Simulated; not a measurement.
## Charge state 0 of F_i (void) in SnO2 (P4_2/mnm)

Wanted: the geometry of F_i (void) at charge 0 in SnO2 (P4_2/mnm), and the states that it brings. We take a cell of 72 host atoms with 1 F put in.

Calculated with an electronic-structure code; plane-wave PAW DFT, r2SCAN; relaxation and single points of a defect supercell.

## (1) The structure

The cell holds 73 atoms: 24 Sn, 48 O and 1 F. Its edges and angles: a = 9.516 Å, b = 9.516 Å, c = 9.602 Å, α = 90.0°, β = 90.0°, γ = 90.0°. It derives from SnO2 (space group P4_2/mnm). Nearest the centre at fractional (0.000, 0.250, 0.750): F73 at 0.00 Å, O17 at 1.90 Å, O15 at 1.90 Å, O54 at 1.90 Å, O52 at 1.90 Å, Sn32 at 2.51 Å, Sn14 at 2.51 Å, Sn49 at 2.51 Å.

Known beforehand: the electronic dielectric constant, (4.60, 4.60, 4.91), and the static one, (13.48, 13.48, 10.42), from a response run on this crystal (DFPT, PBEsol) at that run's own cell.

The cell's shortest repeat is 9.5 Å.

Spin is on, and the cell's moment is fixed at 1 μB.

## (2) Relaxing the atoms, r2SCAN

Each atom starts 0.05 Å or so off its site in a random direction: a symmetric start keeps its symmetry, and would miss off-centre moves and Jahn–Teller distortions. Forces are taken at one point at (¼, ¼, ¼). The electron count is odd, so at least one spin is unpaired; this run locks the moment at 1 μB.

q0_M1.relax/input.yaml

```yaml
crystal:
  lattice:
    - [9.51550307, 0.0, 0.0]
    - [0.0, 9.51550307, 0.0]
    - [0.0, 0.0, 9.60204439]
  atoms:
    - { symbol: Sn, position: [0.25, 0.25, 0.16666667] }
    - { symbol: Sn, position: [0.0, 0.0, 0.0] }
    - { symbol: O, position: [0.09702862, 0.40297138, 0.16666667] }
    - { symbol: O, position: [0.40297138, 0.09702862, 0.16666667] }
    - { symbol: O, position: [0.15297138, 0.15297138, 0.0] }
    - { symbol: O, position: [0.34702862, 0.34702862, 0.0] }
    - { symbol: Sn, position: [0.25, 0.25, 0.5] }
    - { symbol: Sn, position: [0.0, 0.0, 0.33333333] }
    - { symbol: O, position: [0.09702862, 0.40297138, 0.5] }
    - { symbol: O, position: [0.40297138, 0.09702862, 0.5] }
    - { symbol: O, position: [0.15297138, 0.15297138, 0.33333333] }
    - { symbol: O, position: [0.34702862, 0.34702862, 0.33333333] }
    - { symbol: Sn, position: [0.25, 0.25, 0.83333333] }
    - { symbol: Sn, position: [0.0, 0.0, 0.66666667] }
    - { symbol: O, position: [0.09702862, 0.40297138, 0.83333333] }
    - { symbol: O, position: [0.40297138, 0.09702862, 0.83333333] }
    - { symbol: O, position: [0.15297138, 0.15297138, 0.66666667] }
    - { symbol: O, position: [0.34702862, 0.34702862, 0.66666667] }
    - { symbol: Sn, position: [0.25, 0.75, 0.16666667] }
    - { symbol: Sn, position: [0.0, 0.5, 0.0] }
    - { symbol: O, position: [0.09702862, 0.90297138, 0.16666667] }
    - { symbol: O, position: [0.40297138, 0.59702862, 0.16666667] }
    - { symbol: O, position: [0.15297138, 0.65297138, 0.0] }
    - { symbol: O, position: [0.34702862, 0.84702862, 0.0] }
    - { symbol: Sn, position: [0.25, 0.75, 0.5] }
    - { symbol: Sn, position: [0.0, 0.5, 0.33333333] }
    - { symbol: O, position: [0.09702862, 0.90297138, 0.5] }
    - { symbol: O, position: [0.40297138, 0.59702862, 0.5] }
    - { symbol: O, position: [0.15297138, 0.65297138, 0.33333333] }
    - { symbol: O, position: [0.34702862, 0.84702862, 0.33333333] }
    - { symbol: Sn, position: [0.25, 0.75, 0.83333333] }
    - { symbol: Sn, position: [0.0, 0.5, 0.66666667] }
    - { symbol: O, position: [0.09702862, 0.90297138, 0.83333333] }
    - { symbol: O, position: [0.40297138, 0.59702862, 0.83333333] }
    - { symbol: O, position: [0.15297138, 0.65297138, 0.66666667] }
    - { symbol: O, position: [0.34702862, 0.84702862, 0.66666667] }
    - { symbol: Sn, position: [0.75, 0.25, 0.16666667] }
    - { symbol: Sn, position: [0.5, 0.0, 0.0] }
    - { symbol: O, position: [0.59702862, 0.40297138, 0.16666667] }
    - { symbol: O, position: [0.90297138, 0.09702862, 0.16666667] }
    - { symbol: O, position: [0.65297138, 0.15297138, 0.0] }
    - { symbol: O, position: [0.84702862, 0.34702862, 0.0] }
    - { symbol: Sn, position: [0.75, 0.25, 0.5] }
    - { symbol: Sn, position: [0.5, 0.0, 0.33333333] }
    - { symbol: O, position: [0.59702862, 0.40297138, 0.5] }
    - { symbol: O, position: [0.90297138, 0.09702862, 0.5] }
    - { symbol: O, position: [0.65297138, 0.15297138, 0.33333333] }
    - { symbol: O, position: [0.84702862, 0.34702862, 0.33333333] }
    - { symbol: Sn, position: [0.75, 0.25, 0.83333333] }
    - { symbol: Sn, position: [0.5, 0.0, 0.66666667] }
    - { symbol: O, position: [0.59702862, 0.40297138, 0.83333333] }
    - { symbol: O, position: [0.90297138, 0.09702862, 0.83333333] }
    - { symbol: O, position: [0.65297138, 0.15297138, 0.66666667] }
    - { symbol: O, position: [0.84702862, 0.34702862, 0.66666667] }
    - { symbol: Sn, position: [0.75, 0.75, 0.16666667] }
    - { symbol: Sn, position: [0.5, 0.5, 0.0] }
    - { symbol: O, position: [0.59702862, 0.90297138, 0.16666667] }
    - { symbol: O, position: [0.90297138, 0.59702862, 0.16666667] }
    - { symbol: O, position: [0.65297138, 0.65297138, 0.0] }
    - { symbol: O, position: [0.84702862, 0.84702862, 0.0] }
    - { symbol: Sn, position: [0.75, 0.75, 0.5] }
    - { symbol: Sn, position: [0.5, 0.5, 0.33333333] }
    - { symbol: O, position: [0.59702862, 0.90297138, 0.5] }
    - { symbol: O, position: [0.90297138, 0.59702862, 0.5] }
    - { symbol: O, position: [0.65297138, 0.65297138, 0.33333333] }
    - { symbol: O, position: [0.84702862, 0.84702862, 0.33333333] }
    - { symbol: Sn, position: [0.75, 0.75, 0.83333333] }
    - { symbol: Sn, position: [0.5, 0.5, 0.66666667] }
    - { symbol: O, position: [0.59702862, 0.90297138, 0.83333333] }
    - { symbol: O, position: [0.90297138, 0.59702862, 0.83333333] }
    - { symbol: O, position: [0.65297138, 0.65297138, 0.66666667] }
    - { symbol: O, position: [0.84702862, 0.84702862, 0.66666667] }
    - { symbol: F, position: [0.0, 0.25, 0.75] }
  host:
    repeats: [2, 2, 3]
    atoms:
      - { symbol: Sn, position: [0.5, 0.5, 0.5] }
      - { symbol: Sn, position: [0.0, 0.0, 0.0] }
      - { symbol: O, position: [0.19405723, 0.80594277, 0.5] }
      - { symbol: O, position: [0.80594277, 0.19405723, 0.5] }
      - { symbol: O, position: [0.30594277, 0.30594277, 0.0] }
      - { symbol: O, position: [0.69405723, 0.69405723, 0.0] }
basis:
  ecutwfc: 500
  xc_grid: 2
hamiltonian:
  xc: r2scan
  pseudopotentials: { kind: paw, paw: { folder: soft_1 } }
kpoints:
  mp_grid: { grid: [1, 1, 1], shift: [0.25, 0.25, 0.25] }
magnetization:
  spin_polarized: true
  initial_magnetization: 1
  spin_locking: { lock_magnetization: hard }
scf:
  occupations: { method: fixed }
  max_iter: 60
output:
  forces: true
  charged_corrections:
    epsilon: [4.6, 4.6, 4.91]
    static_epsilon: [13.48, 13.48, 10.42]
    defect_position: [0.0, 0.25, 0.75]
relax:
  f_tol: 0.02
  max_steps: 80
  random_displacement: { amplitude: 0.05, seed: 6962 }
checkpoint:
  write: "../q0_M1.relax.run"
  compress: false
  write_wavefunctions: true
  write_every: 100000
```

Run with:

```bash
dft run input.yaml --threads 4 --pin off --max-ram 15073MiB --backend cpu --events-out ev --progress --plain --runs-dir out
```

Numbers of over 12 decimals in the logs are rounded to 6 here.

What it wrote:

```text
[... repeated set-up lines and file paths are left out, and long positions are rounded to six places ...]
Warning: This run holds its total moment fixed (magnetization.spin_locking.lock_magnetization: hard) and mixes its density by anderson or broyden (scf.mixing.algorithm, typed or taken by auto). [...]
Engine: dft, x86_64-unknown-linux-gnu
Pseudopotentials: kind: paw
Pseudopotential: Sn, paw, valence charge 14, recommended cutoff 500 eV (meta_gga), soft_1/Sn.paw
Pseudopotential: O, paw, valence charge 6, recommended cutoff 500 eV (meta_gga), soft_1/O.paw
Pseudopotential: F, paw, valence charge 7, recommended cutoff 500 eV (meta_gga), soft_1/F.paw
Functional definition: r2SCAN
  parameter k0 = 0.174
  parameter k1 = 0.065
  parameter a1 = 4.9479
  exchange = r2scan_x(k0 = k0, k1 = k1, a1 = a1)
  correlation = r2scan_c
Crystal: 73 atoms, lattice volume = 869.415 Å³
Basis set: ecut = 500 eV, 22119 PW (Γ), exchange–correlation on 144×144×144 points (8 copies of the dense FFT grid, shifted against one another)
Bands: 389, of which v1, the nominal top of the filled ones, is band 316 counted from 1 (315 counted from 0)
Symmetry: 1 space group operations
k-points: 1
Non-local potential: Sn, projectors of the file, l = 0: 2, l = 1: 2, l = 2: 2, l = 3: 1
Non-local potential: O, projectors of the file, l = 0: 2, l = 1: 2, l = 2: 1
Non-local potential: F, projectors of the file, l = 0: 2, l = 1: 2, l = 2: 1
PAW form: soft (Blöchl's): semilocal exchange-correlation on the pseudo side does not see the compensation charge
PAW frozen core: Sn, regenerated for the run's functional (the file was generated under x = pbe(κ = 0.804, μ = 0.219515), c = pbe(β = 0.066725))
PAW frozen core: O, regenerated for the run's functional (the file was generated under x = pbe(κ = 0.804, μ = 0.219515), c = pbe(β = 0.066725))
PAW frozen core: F, regenerated for the run's functional (the file was generated under x = pbe(κ = 0.804, μ = 0.219515), c = pbe(β = 0.066725))
PAW one-centre angular grid: Sn, 590 points (default); XC on 160 Gauss nodes
PAW one-centre angular grid: O, 302 points (default); XC on 160 Gauss nodes
PAW one-centre angular grid: F, 302 points (default); XC on 160 Gauss nodes
Initial density: superposition of atomic densities (chi_scale 0.1, normalization cell, long waves kept (reshape's long-wave potential 0.57 eV rms))
Starting moments: Σ|m| = 1 μB on 73 of 73 sites
Initial wavefunctions: pseudopotential atomic-orbital guess
Functional: x = r2scan, c = r2scan; τ floored in thin density (d = 2e-4 eV/Å³)
SCF iter   1: F=—  HF=-173055.868371 eV  |F-HF|=—  |Δ(HF+E_count)|=         —  Δρ=7.83e-2 (↑7.81e-2 ↓7.83e-2)  dr2=3.31e2  dr2_τ=3.07e0  dr2_m=9.02e-3  M=1.000 μB ∫|m|=1.015 μB  β_m=1.20  ethr=3.10e-3  ⟨swp⟩=4.0  Hψ=2516  notcnv=0  defer=142
preconditioner: auto → Resta (q_TF=auto, 2.586 Å⁻¹)  ε∞=3.2  [insulator: Δε(μ)=0.052 eV  Ē_g=21.146 eV  n_scr=250 (ndim 8)  ℏωp=31.6 eV  f_vac=0.000  ε∞_Penn≈3.2]
spin=Collinear: Resta preconditioning applied to the charge; magnetization (m = ρ↑ − ρ↓) channel mixes plain (no charge-response kernel on spin).
SCF iter   2: F=—  HF=-173037.044026 eV  |F-HF|=—  |Δ(HF+E_count)|=    1.88e1  Δρ=4.41e-2 (↑4.41e-2 ↓4.33e-2)  dr2=4.92e1  dr2_τ=1.55e0  dr2_m=4.41e-2  M=1.000 μB ∫|m|=1.071 μB  β_m=1.20  ethr=3.10e-3  ⟨swp⟩=4.0  Hψ=2416  notcnv=0  defer=143  κ⁻¹=1.0e0(r=1)
SCF iter   3: F=—  HF=-173031.790848 eV  |F-HF|=—  |Δ(HF+E_count)|=    5.25e0  Δρ=2.94e-2 (↑2.94e-2 ↓2.80e-2)  dr2=1.82e1  dr2_τ=1.96e-1  dr2_m=5.45e-1  M=1.000 μB ∫|m|=1.230 μB  β_m=1.20  ethr=3.10e-3  ⟨swp⟩=2.5  Hψ=1482  notcnv=0  defer=141  κ⁻¹=1.3e-2(r=2)
SCF iter   4: F=—  HF=-173030.366843 eV  |F-HF|=—  |Δ(HF+E_count)|=    1.42e0  Δρ=1.63e-2 (↑1.63e-2 ↓1.63e-2)  dr2=5.19e0  dr2_τ=7.40e-2  dr2_m=1.29e-1  M=1.000 μB ∫|m|=1.202 μB  β_m=1.20  ethr=2.89e-3  ⟨swp⟩=2.5  Hψ=1482  notcnv=0  defer=141  κ⁻¹=9.6e-3(r=3)
SCF iter   5: F=—  HF=-173031.125210 eV  |F-HF|=—  |Δ(HF+E_count)|=   7.58e-1  Δρ=1.25e-2 (↑1.12e-2 ↓1.25e-2)  dr2=2.57e0  dr2_τ=6.10e-2  dr2_m=1.09e-1  M=1.000 μB ∫|m|=1.274 μB  β_m=1.20  ethr=8.23e-4  ⟨swp⟩=3.5  Hψ=1484  notcnv=0  defer=142  κ⁻¹=9.2e-4(r=4)
SCF iter   6: F=—  HF=-173031.120550 eV  |F-HF|=—  |Δ(HF+E_count)|=   4.66e-3  Δρ=5.81e-3 (↑5.81e-3 ↓4.84e-3)  dr2=4.39e-1  dr2_τ=1.13e-2  dr2_m=1.87e-2  M=1.000 μB ∫|m|=1.169 μB  β_m=1.20  ethr=4.08e-4  ⟨swp⟩=2.5  Hψ=1481  notcnv=0  defer=142  κ⁻¹=4.8e-4(r=5)
SCF iter   7: F=—  HF=-173031.246377 eV  |F-HF|=—  |Δ(HF+E_count)|=   1.26e-1  Δρ=2.46e-3 (↑1.86e-3 ↓2.46e-3)  dr2=7.87e-2  dr2_τ=2.35e-3  dr2_m=6.60e-3  M=1.000 μB ∫|m|=1.143 μB  β_m=1.20  ethr=6.95e-5  ⟨swp⟩=3.0  Hψ=1277  notcnv=0  defer=143  κ⁻¹=1.0e-4(r=6)
SCF iter   8: F=—  HF=-173031.261659 eV  |F-HF|=—  |Δ(HF+E_count)|=   1.53e-2  Δρ=8.92e-4 (↑8.92e-4 ↓8.90e-4)  dr2=1.36e-2  dr2_τ=4.14e-4  dr2_m=9.44e-4  M=1.000 μB ∫|m|=1.146 μB  β_m=1.20  ethr=1.25e-5  ⟨swp⟩=2.5  Hψ=1480  notcnv=0  defer=143  κ⁻¹=1.8e-5(r=7)
SCF iter   9: F=—  HF=-173031.266162 eV  |F-HF|=—  |Δ(HF+E_count)|=   4.50e-3  Δρ=4.07e-4 (↑4.07e-4 ↓3.94e-4)  dr2=2.45e-3  dr2_τ=7.61e-5  dr2_m=3.27e-5  M=1.000 μB ∫|m|=1.148 μB  β_m=1.20  ethr=2.16e-6  ⟨swp⟩=2.0  Hψ=1275  notcnv=0  defer=143  κ⁻¹=2.6e-6(r=8)
SCF iter  10: F=—  HF=-173031.268752 eV  |F-HF|=—  |Δ(HF+E_count)|=   2.59e-3  Δρ=2.27e-4 (↑1.94e-4 ↓2.27e-4)  dr2=6.56e-4  dr2_τ=1.83e-5  dr2_m=4.69e-5  M=1.000 μB ∫|m|=1.150 μB  β_m=1.20  ethr=3.88e-7  ⟨swp⟩=2.0  Hψ=1272  notcnv=0  defer=138  κ⁻¹=1.5e-5(r=8)
SCF iter  11: F=—  HF=-173031.269034 eV  |F-HF|=—  |Δ(HF+E_count)|=   2.83e-4  Δρ=7.13e-5 (↑6.68e-5 ↓7.13e-5)  dr2=7.97e-5  dr2_τ=1.87e-6  dr2_m=8.15e-7  M=1.000 μB ∫|m|=1.148 μB  β_m=1.20  ethr=1.04e-7  ⟨swp⟩=2.0  Hψ=1272  notcnv=0  defer=141  κ⁻¹=4.3e-6(r=8)
SCF iter  12: F=—  HF=-173031.269060 eV  |F-HF|=—  |Δ(HF+E_count)|=   2.60e-5  Δρ=2.79e-5 (↑2.78e-5 ↓2.79e-5)  dr2=1.54e-5  dr2_τ=3.24e-7  dr2_m=3.17e-7  M=1.000 μB ∫|m|=1.148 μB  β_m=1.20  ethr=1.26e-8  ⟨swp⟩=2.0  Hψ=1271  notcnv=0  defer=142  κ⁻¹=2.4e-6(r=8)
SCF iter  13: F=-173031.269070 eV  HF=-173031.269068 eV  |F-HF|=1.99e-6  |Δ(HF+E_count)|=   7.45e-6  Δρ=1.50e-5 (↑1.38e-5 ↓1.50e-5)  dr2=4.23e-6  dr2_τ=8.10e-8  dr2_m=3.25e-8  M=1.000 μB ∫|m|=1.148 μB  ethr=1.58e-9  ⟨swp⟩=3.0  Hψ=2021  notcnv=0
SCF 1 converged in 13 iterations: F = -173031.269070 eV  dr2 = 4.23e-6
  greatest PAW one-centre occupation: 0.996 electrons in one spin orbital (limit 2), on the Sn atom at site 12 (counted from 0), in its partial waves of l = 2
relax step   1: F+E_penalty+E_count = -173031.26906981 eV  Δ(F+E_penalty+E_count) = +0.000e0 eV  max|allowed force component| = 5.351e0 eV/Å  Δτ_max = 0.0000 Å  (13 SCF iters, dr2 threshold 1.00e-5 eV, accepted)
[... the SCF cycles and remarks between the steps are left out from here to the last step ...]
relax step   2: F+E_penalty+E_count = -173035.15842127 eV  Δ(F+E_penalty+E_count) = -3.889e0 eV  max|allowed force component| = 1.702e0 eV/Å  Δτ_max = 0.1950 Å  (7 SCF iters, dr2 threshold 1.00e-4 eV, accepted)
relax step   3: F+E_penalty+E_count = -173036.13336441 eV  Δ(F+E_penalty+E_count) = -9.749e-1 eV  max|allowed force component| = 6.352e-1 eV/Å  Δτ_max = 0.1971 Å  (7 SCF iters, dr2 threshold 1.00e-4 eV, accepted)
relax step   4: F+E_penalty+E_count = -173036.27827577 eV  Δ(F+E_penalty+E_count) = -1.449e-1 eV  max|allowed force component| = 1.897e-1 eV/Å  Δτ_max = 0.1595 Å  (8 SCF iters, dr2 threshold 4.08e-5 eV, accepted)
relax step   5: F+E_penalty+E_count = -173036.27584786 eV  Δ(F+E_penalty+E_count) = +2.428e-3 eV  max|allowed force component| = 6.933e-1 eV/Å  Δτ_max = 0.2000 Å  (11 SCF iters, dr2 threshold 3.21e-6 eV, rejected (line search))
relax step   6: F+E_penalty+E_count = -173036.32882208 eV  Δ(F+E_penalty+E_count) = -5.055e-2 eV  max|allowed force component| = 8.887e-2 eV/Å  Δτ_max = 0.0960 Å  (12 SCF iters, accepted)
relax step   7: F+E_penalty+E_count = -173036.34396752 eV  Δ(F+E_penalty+E_count) = -1.515e-2 eV  max|allowed force component| = 8.258e-2 eV/Å  Δτ_max = 0.1000 Å  (11 SCF iters, dr2 threshold 7.05e-7 eV, accepted)
relax step   8: F+E_penalty+E_count = -173036.34529965 eV  Δ(F+E_penalty+E_count) = -1.332e-3 eV  max|allowed force component| = 4.390e-2 eV/Å  Δτ_max = 0.0420 Å  (9 SCF iters, dr2 threshold 1.50e-6 eV, accepted)
relax step   9: F+E_penalty+E_count = -173036.34673257 eV  Δ(F+E_penalty+E_count) = -1.433e-3 eV  max|allowed force component| = 1.189e-2 eV/Å  Δτ_max = 0.0084 Å  (8 SCF iters, dr2 threshold 5.44e-7 eV, accepted)
iter 1 solved again at ethr=1.73e-11 eV; its pass at ethr=3.10e-3 eV (dr2=1.09e-7 eV) is discarded
SCF iter   1: F=—  HF=-173036.346733 eV  |F-HF|=—  |Δ(HF+E_count)|=         —  Δρ=2.74e-6 (↑2.17e-6 ↓2.74e-6)  dr2=1.09e-7  dr2_τ=3.26e-9  dr2_m=6.09e-9  M=1.000 μB ∫|m|=1.218 μB  β_m=1.20  ethr=1.73e-11  ⟨swp⟩=1.0  Hψ=1948  notcnv=0  defer=138
SCF iter   2: F=-173036.346733 eV  HF=-173036.346733 eV  |F-HF|=4.87e-8  |Δ(HF+E_count)|=   4.22e-8  Δρ=1.61e-6 (↑1.61e-6 ↓1.59e-6)  dr2=4.97e-8  dr2_τ=1.18e-9  dr2_m=5.43e-11  M=1.000 μB ∫|m|=1.218 μB  ethr=1.58e-11  ⟨swp⟩=1.0  Hψ=2055  notcnv=0
SCF 10 converged in 2 iterations: F = -173036.346733 eV  dr2 = 4.97e-8
relax step  10: F+E_penalty+E_count = -173036.34673260 eV  Δ(F+E_penalty+E_count) = -2.631e-8 eV  max|allowed force component| = 1.189e-2 eV/Å  Δτ_max = 0.0000 Å  (2 SCF iters, accepted)
NSCF: frozen V_eff on 1 k-points
the band table was solved once a step of the walk had ended and its energy, with any forces and stress, was formed, with the checks that follow a solve (3339 applications of the Hamiltonian). They found nothing against the state; [...]
iter 1 solved again at ethr=7.89e-12 eV; its pass at ethr=3.10e-3 eV (dr2=4.98e-8 eV) is discarded
SCF iter   1: F=—  HF=-173036.346733 eV  |F-HF|=—  |Δ(HF+E_count)|=         —  Δρ=1.61e-6 (↑1.61e-6 ↓1.59e-6)  dr2=4.96e-8  dr2_τ=1.18e-9  dr2_m=5.43e-11  M=1.000 μB ∫|m|=1.218 μB  β_m=1.20  ethr=7.89e-12  ⟨swp⟩=1.0  Hψ=2164  notcnv=0
SCF iter   2: F=-173036.346733 eV  HF=-173036.346733 eV  |F-HF|=2.97e-8  |Δ(HF+E_count)|=   2.56e-8  Δρ=1.21e-6 (↑1.20e-6 ↓1.21e-6)  dr2=2.90e-8  dr2_τ=6.60e-10  dr2_m=2.00e-10  M=1.000 μB ∫|m|=1.218 μB  ethr=7.87e-12  ⟨swp⟩=2.0  Hψ=1417  notcnv=0
SCF 11 converged in 2 iterations: F = -173036.346733 eV  dr2 = 2.90e-8
NSCF: frozen V_eff on 1 k-points
the band table was solved once a step of the walk had ended and its energy, with any forces and stress, was formed, with the checks that follow a solve (2466 applications of the Hamiltonian). They found nothing against the state; [...]
SCF converged after 2 iterations
Stability not checked: this state was not tested for a lower state beside it, because the mixer in use, unlike msr1, does not test its closes by its own steps (another_mixer; see scf.mixing.algorithm and scf.lower_state_search)
Magnetization: 1.0000 μB (316.0000 up, 315.0000 down)
Absolute magnetization: 1.2205 μB (∫|ρ↑−ρ↓|, with the PAW one-centre terms)
Spin contamination: 0.0080 ħ² per cell (⟨S²⟩ above its minimum at these occupations)
Per-site moments (μB) at R_I (Å): [(-1.879984042544431e-5, 0.848848), (-5.4664743274301885e-5, 0.845717), (-5.7197392381126215e-5, 0.848939), [... 70 left out ...]
Free energy (F): -173036.346733 eV
Harris-Foulkes:  -173036.346733 eV  (|F-HF|=2.97e-8)
Internal energy: -173036.346733 eV  (E = F + TS)
E sigma→0 (E₀):  -173036.346733 eV
Fermi energy:    8.889558 (↑ 8.866331, ↓ 8.889558) eV
--- Per-component energies (eV) ---
  E_band       = -1879.948116
  E_kinetic    = 12457.239369
  E_local      = -38365.240742  (includes V_loc(G=0)·N_el)
  E_nonlocal   = 6062.684839
  E_hartree    = 17486.146600
  E_xc         = -6230.969287
  E_vxc        = -7021.583262  (∫ρ·V_xc dr)
  E_paw        = -113729.951750  (= ΣΔE_a)
  E_vpaw       = -10426.088794  (= ΣTr[D̂ρ^β])
  E_aug_tail   = 0.015187  (compensation charges beyond the density's cutoff)
  E_vtau       = 440.731457  (kinetic-family band-sum trace: ∫τ·v_τ [+ j·A + Jᵃ·Aᵃ] dr)
  E_ewald      = -50732.354091
  E_core_change = 16.083143  (= ΣΔE_core)
  E_smearing   = -0.000000  (= −TS)
  E_closure    = 0.000000  (closes the sum)
  Σ components = -173036.346733   (vs F -173036.346733, Δ=0.00e0)
--- Forces (eV/Å), atoms counted from 1 ---
  atom   1  Sn     0.00247785     0.00078105     0.00430084
  atom   2  Sn     0.00239454    -0.00239126     0.01174611
  [... 10 atoms left out ...]
  atom  13  Sn     0.00661661     0.00053047     0.00247843
  atom  14  Sn     0.00034932    -0.00824974    -0.00364461
  atom  15  O     -0.00211548     0.00159542    -0.00474448
  [... 1 atom left out ...]
  atom  17  O     -0.00270024     0.00456426     0.00226681
  [... 14 atoms left out ...]
  atom  32  Sn    -0.00111312     0.00681930    -0.00766288
  [... 9 atoms left out ...]
  atom  42  O      0.00006529    -0.00172537    -0.00229220
  [... 6 atoms left out ...]
  atom  49  Sn    -0.00155666    -0.00255205     0.00504284
  [... 2 atoms left out ...]
  atom  52  O      0.00124815     0.00129856    -0.00374171
  [... 1 atom left out ...]
  atom  54  O      0.00037933    -0.00010493     0.00267819
  [... 18 atoms left out ...]
  atom  73  F      0.00182608    -0.00074730     0.00402305
  max |Σ_I F_I| component: 3.60e-4 eV/Å
--- Band table (eV) ---
  k-point 0 ↑: bands = ["-14.9188", "-12.6270", "-12.5872", "-12.5819", [... 381 left out ...] "20.9509", "21.0243", "21.0955", "21.1443"]
  k-point 0 ↓: bands = ["-14.0772", "-12.6249", "-12.5860", "-12.5811", [... 381 left out ...] "20.9609", "21.0368", "21.0991", "21.1473"]
--- Relaxed structure (10 steps of the walk, 9 accepted, 0 SCFs on fresh bases) ---
  F+E_penalty+E_count = -173036.34673260 eV   max|allowed force component| = 1.189e-2 eV/Å
  atoms:
    - { symbol: Sn, position: [0.248282, 0.247694, 0.167492] }
    - { symbol: Sn, position: [-0.001457, -0.001183, 0.001051] }
    [... 10 atoms left out ...]
    - { symbol: Sn, position: [0.254230, 0.251332, 0.835913] }
    - { symbol: Sn, position: [-0.003588, 0.001639, 0.667537] }
    - { symbol: O, position: [0.107804, 0.412002, 0.837709] }
    [... 1 atom left out ...]
    - { symbol: O, position: [0.181298, 0.128288, 0.667537] }
    [... 14 atoms left out ...]
    - { symbol: Sn, position: [0.003793, 0.498410, 0.667563] }
    [... 9 atoms left out ...]
    - { symbol: O, position: [0.849012, 0.346246, -0.001742] }
    [... 6 atoms left out ...]
    - { symbol: Sn, position: [0.745920, 0.248716, 0.835875] }
    [... 2 atoms left out ...]
    - { symbol: O, position: [0.892390, 0.088051, 0.837636] }
    [... 1 atom left out ...]
    - { symbol: O, position: [0.819036, 0.371588, 0.667470] }
    [... 18 atoms left out ...]
    - { symbol: F, position: [0.000231, 0.249988, 0.667373] }
```

Wall time 11 min (4 threads of Intel Xeon Platinum 8259CL at 2.50GHz (Skylake/Cascade Lake), shared host); peak memory 5 GiB.

[end of part 1 of 2]

[Logs are printed without paths, hosts, clocks, repeated set-up lines and the standing remarks that a program may print on its own settings, such as how far it seeks lower states.]

[Hosts, paths, dates, database ids (printed as entryN), source tags and the programs' standing remarks are cut or masked in the printed files.]

[A defect's name tells the site on which it was built; relaxed atoms can leave that site.]

[For some hosts the program warned that the k-mesh of the response run may be too coarse for force constants and the static dielectric constant; such warnings are not shown here.]
